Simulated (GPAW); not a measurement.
# TiSe2 (P-3m1): the Ti L₃ absorption edge, part 2 of 2

What does one-electron theory with a core hole give for the Ti L₃ edge of TiSe2 (P-3m1)?

GPAW 26.7.0; X-ray absorption from dipole matrix elements to empty bands, plane-wave PAW LDA.

So far. Step 2 (Ground state of the crystal): The mesh shows no gap, so the system is treated as a metal and the core electron is put at the Fermi level (neutral cell). Step 3 (Spectrum without a core hole, Ti atom 3): Main maxima below 30 eV (height): 1.4 eV (6.16), 3.1 eV (4.06) and 9.1 eV (0.63). At an L edge the dipole rule selects empty d (and weakly s) states on the absorber, and the strong line at the onset measures the empty part of its d band.

## Step 5: Spectrum with XCH, Ti atom 3

The holes are 6.0 Å apart. In GPAW the data set carries the hole's charge, so charge=0 means a charged cell and charge=-1 a neutral one. The excited electron is kept in the cell, where it fills the lowest empty states and screens the hole. After the field has converged, empty bands are computed with the density fixed and the dipole matrix elements are summed.

Contents of xas.py:

```python
import numpy as np
from ase import Atoms
from ase.parallel import parprint, paropen
from gpaw import GPAW, PW, FermiDirac, Mixer, MixerDif, setup_paths
from gpaw.test import gen
setup_paths.insert(0, '.')
gen('Ti', name='fch2p', xcname='LDA', corehole=(2, 1, 1), write_xml=True)
from gpaw.mpi import world
world.barrier()

atoms = Atoms('Se6Ti3',
    cell=[[0, 0, -6.004],
     [5.304, -3.06226583, 0],
     [-5.304, -3.06226583, 0]],
    scaled_positions=[[0.2552, 0, 0.66666667],
     [0.2552, 0.66666667, 0],
     [0.2552, 0.33333333, 0.33333333],
     [0.7448, 0.66666667, 0.66666667],
     [0.7448, 0.33333333, 0],
     [0.7448, 0, 0.33333333],
     [0, 0, 0],
     [0, 0.66666667, 0.33333333],
     [0, 0.33333333, 0.66666667]],
    pbc=True)
atoms.calc = calc = GPAW(legacy_gpaw=True, mode=PW(430, force_complex_dtype=True), xc='LDA', setups={6: 'fch2p'},
    kpts={'size': (4, 5, 5), 'gamma': True}, occupations=FermiDirac(0.1),
    charge=-1, mixer=Mixer(0.1, 5, 50), maxiter=150,
    convergence={'density': 0.0001, 'eigenstates': 1e-6}, txt='scf.txt')
energy = atoms.get_potential_energy() + calc.get_reference_energy()
ef = calc.get_fermi_level()
out = dict(energy=energy, fermi=ef, forces=atoms.get_forces().tolist())
parprint(f'all-electron energy {energy:.4f} eV, Fermi level {ef:.4f} eV')
ev = np.array([[calc.get_eigenvalues(k, s) for k in range(len(calc.get_ibz_k_points()))] for s in range(calc.get_number_of_spins())])
out['homo'], out['lumo'], out['counts'] = ev[ev < ef].max(), ev[ev > ef].min(), sorted(set((ev < ef).sum((0, 2)).tolist()))
out['filled'] = (ev[:, 0] < ef).sum(1).tolist()

from ase.units import Ha
from gpaw.xas import dipole_matrix_elements
nb = int(calc.get_number_of_electrons() / 2) + 134
top, nb = nb, nb + 8 + nb // 12
nscf = calc.fixed_density(kpts={'size': (5, 6, 6), 'gamma': True}, nbands=nb,
    convergence={'bands': top, 'eigenstates': 5e-3}, maxiter=60, txt='nscf.txt')
cell = atoms.cell.array
ops = [cell.T @ U.T @ np.linalg.inv(cell.T) for U in nscf.wfs.kd.symmetry.op_scc]
E = np.arange(-6, 34, 0.1)
fwhm = np.interp(E, [4, 25], [0.9, 3.5])
Y, X, zero, highest = 0, 0, 1e9, 1e9
for spin in range(nscf.get_number_of_spins()):
    wfs = nscf.wfs
    mine = wfs.bd.get_slice()  # this rank's bands
    A = dipole_matrix_elements(wfs.setups[6])
    eps = np.zeros((wfs.kd.nibzkpts, nb))
    d = np.zeros((3, A.shape[1], wfs.kd.nibzkpts, nb), complex)
    for kpt in wfs.kpt_u:
        if kpt.s == spin and 6 in kpt.P_ani:
            eps[kpt.k, mine] = kpt.eps_n * Ha
            d[:, :, kpt.k, mine] = (kpt.weight * wfs.nspins / 2) ** 0.5 * np.inner(A, kpt.P_ani[6])
    world.sum(eps)
    world.sum(d)
    T = np.einsum('amkn,bmkn->abkn', d, d.conj()).real
    T = sum(np.einsum('ai,ijkn,bj->abkn', R, T, R) for R in ops) / len(ops)
    empty = eps > ef
    zero, highest = min(zero, eps[empty].min()), min(highest, eps[:, top - 1].min())
    lines = [(eps, T, empty)] if spin == 0 else lines + [(eps, T, empty)]
for eps, T, empty in lines:
    f = np.einsum('aakn->akn', T).reshape(3, -1)
    x = eps.ravel() - zero
    w = np.interp(x, E, fwhm) / 2.35482
    g = np.exp(-0.5 * ((E[:, None] - x) / w) ** 2) / (w * (2 * np.pi) ** 0.5)
    Y = Y + (f * empty.ravel()) @ g.T
    X = X + (f * ~empty.ravel()) @ g.T
out.update(E=E.round(2).tolist(), xas=Y.tolist(), xes=X.tolist(), zero=zero, valid=highest - zero, nk=len(eps), nb=nb)
for i in range(0, len(E), 10):
    parprint(f'{E[i]:7.2f}', *(f'{v:10.3e}' for v in Y[:, i]))
import json
with paropen('out.json', 'w') as f:
    json.dump(out, f)
```

On the command line:

```console
> OMP_NUM_THREADS=1 mpirun -n 4 gpaw python xas.py
```

Numbers of over 12 decimals in the logs are rounded to 6 here.

Log:

```text
Input parameters:
  charge: -1
  convergence: {density: 0.0001,
                eigenstates: 1e-06}
  kpts: {gamma: True,
         size: (4, 5, 5)}
  maxiter: 150
  mixer: {backend: pulay,
          beta: 0.1,
          method: separate,
          nmaxold: 5,
          weight: 50}
  mode: {ecut: 430.0,
         force_complex_dtype: True,
         name: pw}
  occupations: {fixmagmom: False,
                name: fermi-dirac,
                width: 0.1}
  setups: {6: fch2p}

Initialize ...

[... PAW data sets ...]

Reference energy: -465156.449659  # eV

Spin-paired calculation

[... convergence settings ...]
Symmetries present (total): 4
  [... symmetry matrices ...]

100 k-points: 4 x 5 x 5 Monkhorst-Pack grid + [1/8,0.000000,0.000000]
33 k-points in the irreducible part of the Brillouin zone
       k-points in crystal coordinates                weights
   0:     0.00000000    0.00000000    0.00000000          1/100
   1:     0.00000000    0.20000000   -0.20000000          2/100
   2:     0.00000000    0.20000000    0.00000000          4/100
   3:     0.00000000    0.20000000    0.20000000          2/100
   4:     0.00000000    0.40000000   -0.40000000          2/100
   5:     0.00000000    0.40000000   -0.20000000          4/100
   6:     0.00000000    0.40000000    0.00000000          4/100
   7:     0.00000000    0.40000000    0.20000000          4/100
   8:     0.00000000    0.40000000    0.40000000          2/100
   9:     0.25000000   -0.40000000   -0.40000000          2/100
          ...
  32:     0.50000000    0.40000000    0.40000000          2/100

Wave functions: Plane wave expansion
  Cutoff energy: 430.000 eV
  Number of coefficients (min, max): 3908, 3972
  Pulay-stress correction: 0.000000 eV/Ang^3 (de/decut=0.000000)
  Using FFTW library
  Wavefunction extrapolation:
    Improved wavefunction reuse through dual PAW basis

Occupation numbers: Fermi-Dirac:
  width: 0.1000  # eV

Eigensolver
   Davidson(niter=2)

Densities:
  Coarse grid: 30*30*30 grid
  Fine grid: 60*60*60 grid
  Total Charge: 0.000000

Density mixing:
  Method: separate
  Backend: pulay
  Linear mixing parameter: 0.1
  old densities: 5
  Width of damping distribution: 1.1
  Damping of long wavelength oscillations: 50

[... Hamiltonian set-up ...]
Number of atoms: 9
Number of atomic orbitals: 63
Number of bands in calculation: 48
Number of valence electrons: 73
Bands to converge: occupied

... initialized

Initializing position-dependent things.

Density initialized from atomic densities
Creating initial wave functions:
  48 bands from LCAO basis set

                  Ti
            Ti       Ti

        Se       Se       Se

             Se       Se
                Se

Atomic positions and initial magnetic moments

Positions:
   0 Se    -3.536000   -2.041511   -1.532221    ( 0.0000,  0.0000,  0.0000)
   1 Se     3.536000   -2.041511   -1.532221    ( 0.0000,  0.0000,  0.0000)
   2 Se     0.000000   -2.041511   -1.532221    ( 0.0000,  0.0000,  0.0000)
   3 Se    -0.000000   -4.083021   -4.471779    ( 0.0000,  0.0000,  0.0000)
   4 Se     1.768000   -1.020755   -4.471779    ( 0.0000,  0.0000,  0.0000)
   5 Se    -1.768000   -1.020755   -4.471779    ( 0.0000,  0.0000,  0.0000)
   6 Ti     0.000000    0.000000    0.000000    ( 0.0000,  0.0000,  0.0000)
   7 Ti     1.768000   -3.062266    0.000000    ( 0.0000,  0.0000,  0.0000)
   8 Ti    -1.768000   -3.062266    0.000000    ( 0.0000,  0.0000,  0.0000)

Unit cell:
           periodic     x           y           z      points  spacing
  1. axis:    yes    0.000000    0.000000   -6.004000    30     0.2001
  2. axis:    yes    5.304000   -3.062266    0.000000    30     0.1768
  3. axis:    yes   -5.304000   -3.062266    0.000000    30     0.1768

  Lengths:   6.004000   6.124532   6.124532
  Angles:  120.000000  90.000000  90.000000

Effective grid spacing dv^(1/3) = 0.1933

iter:   1  -102.853064
iter:   2   -75.373187   -0.48  -0.89
iter:   3   -70.861820   -1.39  -1.22
iter:   4   -70.929383   -2.17  -1.35
iter:   5   -70.938073   -2.69  -1.35
iter:   6   -70.712894   -1.13  -1.35
iter:   7   -71.269254   -0.81  -1.47
iter:   8   -70.960123   -1.73  -1.34
[...]
iter:  12   -69.955361   -2.30  -1.89
iter:  13   -69.875687   -1.98  -2.02
iter:  14   -69.876218   -2.35  -2.25
iter:  15   -69.874129c  -3.08  -2.39
iter:  16   -69.873862c  -4.05  -2.54
iter:  17   -69.873991c  -3.73  -2.62
iter:  18   -69.873617c  -4.45  -2.66
iter:  19   -69.873563c  -3.76  -2.75
iter:  20   -69.872908c  -4.64  -2.99
iter:  21   -69.872923c  -5.32  -3.57
iter:  22   -69.872881c  -5.91  -3.73
iter:  23   -69.872897c  -6.28c -3.89
iter:  24   -69.872904c  -7.47c -4.25c

Converged after 24 iterations.

Dipole moment: (-0.000000, 0.000000, 0.000000) |e|*Ang

Energy contributions relative to reference atoms: (reference = -465156.449659)

Kinetic:        +71.896512
Potential:      -75.818730
External:        +0.000000
XC:             -65.110666
Entropy (-ST):   -0.210846
Local:           -0.734597
SIC:             +0.000000
--------------------------
Free energy:    -69.978327
Extrapolated:   -69.872904

Showing only first 2 kpts
 Kpt  Band  Eigenvalues  Occupancy
  0    34      6.02264    0.43293
  0    35      6.04334    0.36683
  0    36      6.13265    0.16841
  0    37      6.41680    0.01067

  1    34      5.43580    1.97974
  1    35      6.03322    0.39810
  1    36      6.04544    0.36057
[...]
Fermi level: 5.89400

No gap
No difference between direct/indirect transitions

Forces in eV/Ang:
  0 Se   -0.16747   -0.09690    0.29339
  1 Se    0.16747   -0.09690    0.29339
  2 Se    0.00000    0.19340    0.29344
  3 Se    0.00000   -0.19340   -0.29344
  4 Se   -0.16747    0.09690   -0.29339
  5 Se    0.16747    0.09690   -0.29339
  6 Ti    0.00000    0.00000    0.00000
  7 Ti    0.00004    0.00000    0.00000
  8 Ti   -0.00004    0.00000    0.00000
Scalar-relativistic atomic LDA calculation for Ti (Titanium, Z=22)
Core hole in 2p state (2p occupation: 5.0)
600 radial gridpoints.
|------------------------------------------------|
|------------------------------------------------|
[... the atom generator's iteration count ...]

Energy contributions:
-------------------------
Kinetic:     +840.951808
XC:           -38.159691
Potential:  -1637.204215
-------------------------
Total:       -834.412098

state      eigenvalue         ekin         rmax
-----------------------------------------------
1s^2.0 :  -181.064528   235.325042        0.046
2s^2.0 :   -21.363941    42.104594        0.267
2p^5.0 :   -18.159148    41.016682        0.216
3s^2.0 :    -2.935989     9.285554        0.841
3p^6.0 :    -2.056013     8.135234        0.857
3d^2.0 :    -0.698827     5.453742        0.842
4s^2.0 :    -0.456177     1.359564        2.533
4p^0.0 :    -0.296469     0.971318        2.997
-----------------------------------------------
(units: Bohr and Hartree)

Generating PAW setup
Kinetic energy of the core from tauc = 764.206873
Cutoffs:
rc(s)=2.400
rc(p)=2.000
rc(d)=2.000
rc(vbar)=1.800
rc(comp)=2.300
rc(nct)=2.400

Kinetic energy of the core states: 759.942682
Charge: 1.0
Core electrons: 9.0
Valence electrons: 12.0
Pseudo-core charge: 0.000000
Shape function alpha=1.890
Pseudo-electron charge 5.471253
state    eigenvalue         norm
--------------------------------
3s(2) :    -2.935989     0.238035
4s(2) :    -0.456177     1.015353
3p(6) :    -2.056013     0.358445
4p(0) :    -0.296469     0.966031
3d(2) :    -0.698827     0.406904
*d    :     0.301173
--------------------------------

Diagonalizing with gridspacing h=0.050

state   all-electron     PAW
-------------------------------
3s:      -2.935989    -2.936286
3p:      -2.056013    -2.056677
3d:      -0.698827    -0.699422
*f:                   -0.027292
-------------------------------
all-electron energy -465226.3226 eV, Fermi level 5.8940 eV
[...]
31.00  2.666e-04  2.666e-04  2.469e-04
  32.00  2.709e-04  2.709e-04  2.455e-04
  33.00  2.684e-04  2.684e-04  2.471e-04
```

Wall time 2.7 min (4 MPI ranks of Intel Xeon Platinum 8488C (Sapphire Rapids), shared host); peak memory 0.57 GiB.

The Ti L₃ spectrum, Ti atom 3, excited-electron core hole (neutral cell) (energy from the lowest empty level; intensity scaled to a mean of 1 over the first 20 eV; polarised curves are means over the symmetry-equivalent atoms):

| E (eV) | isotropic | ε ⊥ c | ε ∥ c |
| --- | --- | --- | --- |
| -2.00 | 0.00 | 0.00 | 0.00 |
| -1.25 | 0.01 | 0.01 | 0.01 |
| -0.50 | 1.12 | 1.03 | 1.28 |
| 0.25 | 6.53 | 6.53 | 6.54 |
| 1.00 | 5.05 | 5.73 | 3.69 |
| 1.75 | 3.62 | 3.33 | 4.19 |
| 2.50 | 4.20 | 3.84 | 4.91 |
| 3.25 | 1.19 | 1.15 | 1.27 |
| 4.00 | 0.17 | 0.17 | 0.18 |
| 4.75 | 0.01 | 0.01 | 0.01 |
| 5.50 | 0.06 | 0.07 | 0.04 |
| 6.25 | 0.18 | 0.20 | 0.14 |
| 7.00 | 0.32 | 0.35 | 0.27 |
| 7.75 | 0.42 | 0.45 | 0.36 |
| 8.50 | 0.54 | 0.58 | 0.48 |
| 9.25 | 0.59 | 0.60 | 0.56 |
| 10.00 | 0.47 | 0.45 | 0.51 |
| 10.75 | 0.42 | 0.40 | 0.47 |
| 11.50 | 0.43 | 0.42 | 0.45 |
| 12.25 | 0.39 | 0.39 | 0.39 |
| 13.00 | 0.33 | 0.33 | 0.31 |
| 13.75 | 0.29 | 0.31 | 0.27 |
| 14.50 | 0.29 | 0.30 | 0.28 |
| 15.25 | 0.32 | 0.32 | 0.33 |
| 16.00 | 0.36 | 0.35 | 0.37 |
| 16.75 | 0.38 | 0.38 | 0.39 |
| 17.50 | 0.38 | 0.38 | 0.39 |
| 18.25 | 0.37 | 0.38 | 0.37 |
| 19.00 | 0.37 | 0.38 | 0.36 |
| 19.75 | 0.38 | 0.38 | 0.37 |
| 20.50 | 0.38 | 0.37 | 0.38 |
| 21.25 | 0.36 | 0.36 | 0.37 |
| 22.00 | 0.35 | 0.34 | 0.36 |
| 22.75 | 0.34 | 0.34 | 0.35 |
| 23.50 | 0.34 | 0.34 | 0.35 |
| 24.25 | 0.35 | 0.35 | 0.35 |
| 25.00 | 0.36 | 0.36 | 0.36 |
| 25.75 | 0.36 | 0.36 | 0.36 |
| 26.50 | 0.37 | 0.37 | 0.37 |
| 27.25 | 0.37 | 0.37 | 0.37 |
| 28.00 | 0.37 | 0.37 | 0.37 |
| 28.75 | 0.37 | 0.37 | 0.37 |
| 29.50 | 0.37 | 0.38 | 0.37 |
| 30.25 | 0.37 | 0.38 | 0.36 |
| 31.00 | 0.38 | 0.39 | 0.36 |
| 31.75 | 0.38 | 0.39 | 0.36 |

Main maxima below 30 eV (height): 0.4 eV (6.78), 2.3 eV (4.53) and 9.0 eV (0.60). 

The total-energy difference is 456.00 eV. Two terms are added: -1.48 eV, since the hole is spin-paired here and a spin-polarised one costs that much less in the free atom (computed apart); −2.13 eV, a third of the tabulated L₂–L₃ splitting, since the scalar-relativistic hole is their mean. The photon energy is then 452.39 eV. The tabulated edge of the element is 453.8 eV. The functional leaves an error of a few eV in such absolute values.

## Step 6: What the core hole does

Both curves are counted from their own zero, so only the shift of weight within the empty states shows.

| E (eV) | no hole | XCH |
| --- | --- | --- |
| -2.0 | 0.00 | 0.00 |
| -1.0 | 0.01 | 0.05 |
| 0.0 | 1.14 | 5.05 |
| 1.0 | 4.69 | 5.05 |
| 2.0 | 3.16 | 4.11 |
| 3.0 | 3.95 | 2.05 |
| 4.0 | 1.25 | 0.17 |
| 5.0 | 0.03 | 0.02 |
| 6.0 | 0.15 | 0.13 |
| 7.0 | 0.33 | 0.32 |
| 8.0 | 0.46 | 0.45 |
| 9.0 | 0.63 | 0.60 |
| 10.0 | 0.52 | 0.47 |
| 11.0 | 0.45 | 0.42 |
| 12.0 | 0.44 | 0.41 |
| 13.0 | 0.35 | 0.33 |
| 14.0 | 0.30 | 0.29 |
| 15.0 | 0.32 | 0.31 |
| 16.0 | 0.36 | 0.36 |
| 17.0 | 0.38 | 0.38 |
| 18.0 | 0.38 | 0.38 |
| 19.0 | 0.37 | 0.37 |
| 20.0 | 0.38 | 0.38 |
| 21.0 | 0.37 | 0.37 |
| 22.0 | 0.35 | 0.35 |
| 23.0 | 0.34 | 0.34 |
| 24.0 | 0.34 | 0.35 |
| 25.0 | 0.35 | 0.36 |
| 26.0 | 0.36 | 0.37 |
| 27.0 | 0.36 | 0.37 |
| 28.0 | 0.36 | 0.37 |
| 29.0 | 0.36 | 0.37 |
| 30.0 | 0.37 | 0.37 |
| 31.0 | 0.37 | 0.38 |
| 32.0 | 0.37 | 0.38 |

With each curve scaled to its own mean, the area from −2 to 6 eV with the hole is 16.5 against 14.7, and the centre of weight from −1 to 20 eV moves by -0.8 eV; the shape changes all the same, by 67 % r.m.s.

## Step 7: Results

* absorber and edge: Ti L₃, atom 3 of the ground-state input (counted from 1)
* surroundings: 6 Se at 2.55 Å (octahedral, site symmetry -3m)
* highest intensity below 24 eV: 0.4 eV above the zero, height 6.78
* photon energy of the zero, with the added terms: 452.4 eV (raw 456.0 eV; uncertain by a few eV)

What this shows: The Ti L₃ edge of atom 3, with 6 Se at 2.55 Å (octahedral, site symmetry -3m), has its highest intensity of the first 24 eV at 0.4 eV above the zero, near 453 eV in photon energy (uncertain by a few eV), 6.8 times the mean level of the first 20 eV (Gaussian full width 0.9 eV up to 4 eV, rising linearly to 3.5 eV at 25 eV). With each curve scaled to its own mean, the area from −2 to 6 eV with the hole is 16.5 against 14.7, and the centre of weight from −1 to 20 eV moves by -0.8 eV; the shape changes all the same, by 67 % r.m.s. At the Ti L₃ edge of atom 3 polarisation matters most near 0.8 eV, where the curves differ by 2.2 on this scale. One-electron theory leaves out the 2p–3d multiplets that shape measured L edges of 3d elements, and the L₂ edge isn't added. The unit cell's mesh shows no gap over 0.35 eV. That is right for a metallic compound; for a small-gap or correlated insulator it would be the fault of the functional or of the assumed magnetic order, and the hole would be screened too well. The holes are only 6.0 Å apart, so the shape is probably not converged with cell size; no larger cell was run here. The structure is a published determination, not relaxed.

[Banner, clock and machine lines of the logs are left out without a mark of their own.]

[Logs are printed without paths, hosts, clocks, repeated set-up lines and the standing remarks that a program may print on its own settings, such as how far it seeks lower states.]

[Hosts, paths, dates, database ids (printed as entryN), source tags and the programs' standing remarks are cut or masked in the printed files.]

[Lists of maxima count a maximum above −3 eV only where it reaches 4 % of the highest in the window and stands out from its surroundings by 2 % of it (1.5 % where it reaches 55 %); shoulders and weaker maxima are passed over, and of the rest the first, up to two pre-edge ones and the few strongest are named.]
